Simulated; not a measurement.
# P_Sr (0) in a 54-atom cell of SrO (Fm-3m), part 2 of 2

Wanted: the geometry of P_Sr at charge 0 in SrO (Fm-3m), and the states that it brings. We take a cell of 54 host atoms with 1 Sr taken out and 1 P put in.

Plane-wave PAW DFT, r2SCAN; relaxation and single points of a defect supercell.

So far. Step 2 (Relaxation, r2SCAN): Among the atoms that came to bonding distance: O48–P27 1.68 Å (from 2.58); O52–P27 1.68 Å (from 2.58).

### Step 3. Levels and charges at this geometry

Level of this step: plane-wave PAW DFT, r2SCAN; single point of a neutral defect supercell on the structure relaxed with r2SCAN; PAW set soft_1.

The relaxed structure is kept and the sampling changed to a 2×2×2 shifted mesh. This run also reports how far each state near the gap is spread, and the spin density at the nuclei.

The sampling is now a 2×2×2 shifted mesh.

The input, q0_M1.point/input.yaml:

```yaml
crystal:
  checkpoint: "../q0_M1.relax.run"
  host: checkpoint
basis:
  ecutwfc: 500
  xc_grid: 2
hamiltonian:
  xc: r2scan
  pseudopotentials: { kind: paw, paw: { folder: soft_1 } }
kpoints:
  mp_grid: { grid: [2, 2, 2], shift: [0.5, 0.5, 0.5] }
magnetization:
  spin_polarized: true
  initial_magnetization: 1
  spin_locking: { lock_magnetization: hard }
scf:
  occupations: { method: fermi_dirac, width: 0.01 }
  max_iter: 80
output:
  forces: true
  eigenvalues: true
  charged_corrections:
    epsilon: 3.86
    static_epsilon: 21.43
    defect_position: [0.5, 0.5, 0.5]
  eigenstates: { localisation: true }
  populations: true
  efg: {}
checkpoint:
  read: "../q0_M1.relax.run"
  write: "../q0_M1.point.run"
  compress: false
  write_wavefunctions: false
  write_every: 100000
```

Command:

```sh
> dft run input.yaml --threads 4 --pin off --max-ram 15073MiB --backend cpu --events-out ev --progress --plain --runs-dir out
```

Numbers of over 12 decimals in the logs are rounded to 6 here.

The log of the run:

```text
[...]
crystal.checkpoint: the structure is that of <dir>, a `relax` run, at its step 13: its result, under r2scan at a charge of 0 e; 54 atoms read, 0 with a starting moment; crystal.structure_sha256 for this input is
Sr: output.efg is read without spin–orbit coupling, which moves field gradients at and beside such atoms by some per cent and up to a factor of two; PAW files take it under magnetization.noncollinear and magnetization.spin_orbit
[...]
Crystal: 54 atoms, lattice volume = 927.516 Å³
Basis set: ecut = 500 eV, 23505 PW (Γ), exchange–correlation on 160×160×160 points (8 copies of the dense FFT grid, shifted against one another)
Bands: 268, of which v1, the nominal top of the filled ones, is band 214 counted from 1 (213 counted from 0)
Symmetry: 1 space group operations
[...]
k-points: 4 of 8 (time reversal used)
[...]
Stability of the state it starts from, as read at its close in the collinear treatment: not read, because the mixer in use, unlike msr1, does not test its closes by its own steps (another_mixer); its run was given moments
Starting moments: Σ|m| = 1 μB on 54 of 54 sites; this step starts from the density that it was given
[...]
SCF iter   8: F=-108629.652189 eV  HF=-108629.652189 eV  |F-HF|=6.61e-9  |Δ(HF+E_count)|=   3.36e-9  Δρ=8.06e-7 (↑8.06e-7 ↓7.99e-7)  dr2=1.70e-8  dr2_τ=2.59e-10  dr2_m=3.20e-10  M=1.000 μB ∫|m|=1.186 μB  ethr=1.51e-11  ⟨swp⟩=4.8  Hψ=6205  notcnv=0
SCF 1 converged in 8 iterations: F = -108629.652189 eV  dr2 = 1.70e-8
[...]
this state was not tested for a lower state beside it, because the mixer in use, unlike msr1, does not test its closes by its own steps (another_mixer; see scf.mixing.algorithm and scf.lower_state_search)
SCF converged after 8 iterations
Magnetization: 1.0000 μB (214.0000 up, 213.0000 down)
Absolute magnetization: 1.1872 μB (∫|ρ↑−ρ↓|, with the PAW one-centre terms)
[...]
Per-site moments (μB) at R_I (Å): [(3.871984583681725e-6, 1.059247), (0.00201983, 1.020249), (2.1280056745708094e-5, 1.061785), [... 51 left out ...]
Free energy (F): -108629.652189 eV
[...]
Internal energy: -108629.652189 eV  (E = F + TS)
E sigma→0 (E₀):  -108629.652189 eV
Fermi energy:    10.435195 (↑ 10.610315, ↓ 9.513272) eV
[...]
--- Forces (eV/Å), atoms counted from 1 ---
  atom   1  Sr    -0.00206501     0.00107584     0.00117230
  atom   2  O      0.00473821     0.00757697     0.00731459
  [... 6 atoms left out ...]
  atom   9  Sr     0.00026717    -0.00410004    -0.00335529
  [... 1 atom left out ...]
  atom  11  Sr    -0.00347669     0.00085995    -0.00233867
  [... 9 atoms left out ...]
  atom  21  Sr    -0.00022492     0.00152821    -0.00171186
  [... 5 atoms left out ...]
  atom  27  P     -0.00792240    -0.02353656    -0.02147508
  [... 2 atoms left out ...]
  atom  30  O     -0.00036238    -0.00274397    -0.00879174
  [... 3 atoms left out ...]
  atom  34  O      0.00009181    -0.00856337    -0.00275410
  [... 1 atom left out ...]
  atom  36  O      0.02052189     0.01383785     0.01304264
  [... 9 atoms left out ...]
  atom  46  O     -0.01829618     0.00387709     0.00366653
  [... 1 atom left out ...]
  atom  48  O      0.00453841     0.02730874     0.02031126
  [... 3 atoms left out ...]
  atom  52  O      0.00347107     0.02066554     0.02628884
  [... 2 atoms left out ...]
  max |Σ_I F_I| component: 9.38e-3 eV/Å
--- PAW observables at the nuclei: V_zz in 10²¹ V/m², potentials from the cell's mean, atoms counted from 1 ---
  [... 16 lines on atoms farther from the defect left out ...]
  atom   9  Sr V_zz =    +4.233286   η = 0.5298   by run symmetry: allowed
            electrostatic potential = -5510.976935 V   contact ρ = 414135.717437 e/Å³   contact ρ_s (e/Å³): all electrons +0.004807, valence +0.004573
  [... 2 lines on atoms farther from the defect left out ...]
  atom  11  Sr V_zz =    -3.344714   η = 0.7527   by run symmetry: allowed
[...]
atom  21  Sr V_zz =    -3.256297   η = 0.7894   by run symmetry: allowed
[...]
atom  27  P  V_zz =   +10.307370   η = 0.8388   by run symmetry: allowed
[...]
atom  30  O  V_zz =    -0.674885   η = 0.8710   by run symmetry: allowed
[...]
atom  34  O  V_zz =    -0.669923   η = 0.8825   by run symmetry: allowed
[...]
atom  36  O  V_zz =    -1.873947   η = 0.0833   by run symmetry: allowed
[...]
atom  46  O  V_zz =    -1.832130   η = 0.0865   by run symmetry: allowed
[...]
atom  48  O  V_zz =    +8.466089   η = 0.0661   by run symmetry: allowed
[...]
atom  52  O  V_zz =    +8.472325   η = 0.0658   by run symmetry: allowed
[...]
--- Band table (eV; the first three rows and the last of 8) ---
[...]
[... further k-points left out ...]
--- Löwdin populations: 54 sites ---
  site symbol       q [e]    m [muB]
     0     Sr      8.3314     0.0000
     1      O      7.3821     0.0017
  [... 6 atoms left out ...]
     8     Sr      8.3257    -0.0004
  [... 1 atom left out ...]
    10     Sr      8.3302    -0.0000
  [... 9 atoms left out ...]
    20     Sr      8.3303     0.0000
  [... 5 atoms left out ...]
    26      P      4.3817     0.6650
  [... 2 atoms left out ...]
    29      O      7.3748    -0.0019
  [... 3 atoms left out ...]
    33      O      7.3748    -0.0019
  [... 1 atom left out ...]
    35      O      7.3564     0.0709
  [... 9 atoms left out ...]
    45      O      7.3567     0.0702
  [... 1 atom left out ...]
    47      O      6.9930     0.0878
  [... 3 atoms left out ...]
    51      O      6.9929     0.0877
  [... 2 atoms left out ...]
  spilling = 0.018132 (of n_electrons = 427.000000)
```

It took 4.8 min on 4 threads of Arm Neoverse V1, shared host; peak memory 6.4 GiB.

Under r2SCAN at a 2×2×2 shifted mesh the largest force component on this structure is 0.03 eV/Å.

States next to the filling edge at the first k-point, on the run's own zero (eigenstates.tsv). The participation number counts the atoms that a state is spread over, of 54; bands count from 0.

| spin | band | energy (eV) | occupation | participation | largest share on | share |
| --- | --- | --- | --- | --- | --- | --- |
| down | 207 | 7.270 | 1.00 | 10.8 | O34 | 0.19 |
| down | 208 | 7.280 | 1.00 | 12.6 | O30 | 0.14 |
| down | 209 | 7.302 | 1.00 | 7.4 | O46 | 0.26 |
| down | 210 | 7.376 | 1.00 | 11.7 | O36 | 0.19 |
| down | 211 | 7.428 | 1.00 | 11.2 | O30 | 0.15 |
| down | 212 | 7.892 | 1.00 | 5.6 | O36 | 0.28 |
| down | 213 | 11.123 | 0.00 | 4.2 | P27 | 0.45 |
| down | 214 | 11.698 | 0.00 | 45.8 | Sr49 | 0.04 |
| down | 215 | 11.753 | 0.00 | 44.6 | Sr1 | 0.04 |
| down | 216 | 11.762 | 0.00 | 46.0 | Sr35 | 0.04 |
| down | 217 | 12.074 | 0.00 | 44.6 | Sr49 | 0.04 |
| up | 208 | 7.247 | 1.00 | 19.7 | O28 | 0.08 |
| up | 209 | 7.270 | 1.00 | 9.5 | O30 | 0.21 |
| up | 210 | 7.353 | 1.00 | 14.3 | O36 | 0.15 |
| up | 211 | 7.361 | 1.00 | 13.4 | O30 | 0.14 |
| up | 212 | 7.654 | 1.00 | 5.9 | O36 | 0.28 |
| up | 213 | 9.727 | 1.00 | 3.7 | P27 | 0.47 |
| up | 214 | 11.681 | 0.00 | 44.9 | Sr49 | 0.05 |
| up | 215 | 11.729 | 0.00 | 44.7 | Sr1 | 0.04 |
| up | 216 | 11.757 | 0.00 | 46.2 | Sr35 | 0.04 |
| up | 217 | 12.030 | 0.00 | 42.3 | P27 | 0.06 |
| up | 218 | 12.253 | 0.00 | 47.6 | Sr49 | 0.03 |

Under r2SCAN at the first k-point of a 2×2×2 shifted mesh, the highest filled state is spin up, spread over 4 of 54 atoms, and the lowest empty one, 1.40 eV above it, is spin down, spread over 4 of 54 atoms.

Valence electrons by atom (Löwdin), nearest atoms first, with the excess over far atoms of the same element, which can also hold differences between inequivalent host sites (the log counts sites from 0):

| atom | distance from the centre (Å) | electrons | excess |
| --- | --- | --- | --- |
| P27 | 0.75 | 4.382 | - |
| O48 | 2.20 | 6.993 | -0.381 |
| O52 | 2.20 | 6.993 | -0.381 |
| O30 | 2.81 | 7.375 | 0.000 |
| O34 | 2.81 | 7.375 | 0.001 |
| O36 | 2.92 | 7.356 | -0.018 |
| O46 | 2.92 | 7.357 | -0.018 |
| Sr9 | 3.45 | 8.326 | -0.004 |

The largest moments in the atoms' spheres: P27 0.14, O36 0.08, O46 0.08, O48 0.08, O52 0.08, O30 0.00 μB.

Contact couplings A = (2/3) μ0 ge μB gN μN ρs / (2S h), for each element's most abundant magnetic isotope:

| atom | isotope | distance from the centre (Å) | contact spin density (e/Å³) | A (MHz) |
| --- | --- | --- | --- | --- |
| P27 | 31P | 0.75 | 1.40 | 376.5 |
| O36 | 17O | 2.92 | 0.425 | -38.2 |
| O46 | 17O | 2.92 | 0.423 | -38.0 |
| O48 | 17O | 2.20 | 0.231 | -20.7 |
| O52 | 17O | 2.20 | 0.230 | -20.7 |
| Sr17 | 87Sr | 5.24 | 0.210 | -6.1 |
| Sr37 | 87Sr | 5.25 | 0.209 | -6.0 |
| Sr29 | 87Sr | 3.65 | -0.0863 | 2.5 |
| Sr33 | 87Sr | 3.65 | -0.0860 | 2.5 |
| Sr39 | 87Sr | 3.66 | -0.0838 | 2.4 |

From the caveats of place-levels on the r2SCAN run of this state at a 2×2×2 shifted mesh, each cut to its opening words:

- charge 0 (1 μB): its alignment with the host at atomic sites is doubtful: the cell is too small to show whether the defect's potential has decayed: take a larger one
- charge 0 (1 μB): flagged: stability check not made

### Step 4. Results

| Property | Result |
| --- | --- |
| charge | 0 |
| total moment | 1.00 μB, locked in the input |
| energy gained in the first finished relaxation of this state as set up | 3.34 eV, from the randomly displaced start |
| largest displacement from the ideal sites | 0.74 Å |
| neighbours of P27 | O 1.68, O 1.68, O 3.03, O 3.03, Sr 3.17, Sr 3.35, Sr 3.35, Sr 3.36, Sr 3.36, O 3.37, O 3.37 Å |
| move of P27 off its site | 0.74 Å |
| highest filled state at the first k-point | spin up, spread over 4 of 54 atoms |
| lowest empty state at the first k-point | 1.40 eV above it, spin down, spread over 4 of 54 atoms |
| largest contact hyperfine coupling | 377 MHz (31P, P27) |

**Reading.** At charge 0 the cell relaxes by 3.34 eV from its start (a figure that depends in part on that start) in its first finished relaxation; after the last one (r2SCAN) atoms stand up to 0.74 Å from the ideal sites; at the first k-point the highest filled state is spread over 4 of 54 atoms and the lowest empty one lies 1.40 eV above it. place-levels (r2SCAN) holds charge 0 at 1 μB, and puts (+1/0) at 3.57 eV (no change of the lowest state) and (0/−1) at 3.12 eV (no change of the lowest state) above the valence top, with a gap of 3.80 eV. The energy fell by 3.342 eV from the randomly displaced start; against the sites as typed, P27 ends farthest off, by 0.74 Å, once the mean shift is taken out. P27 ends 0.75 Å from where it was put, so the defect's name tells the start alone. Keep in mind: r2SCAN makes the gap too small and tends to spread out bound carriers.

[Logs are printed without paths, hosts, clocks, repeated set-up lines and the standing remarks that a program may print on its own settings, such as how far it seeks lower states.]

[Hosts, paths, dates, database ids (printed as entryN), source tags and the programs' standing remarks are cut or masked in the printed files.]

[A defect's name tells the site on which it was built; relaxed atoms can leave that site.]

[For some hosts the program warned that the k-mesh of the response run may be too coarse for force constants and the static dielectric constant; such warnings are not shown here.]
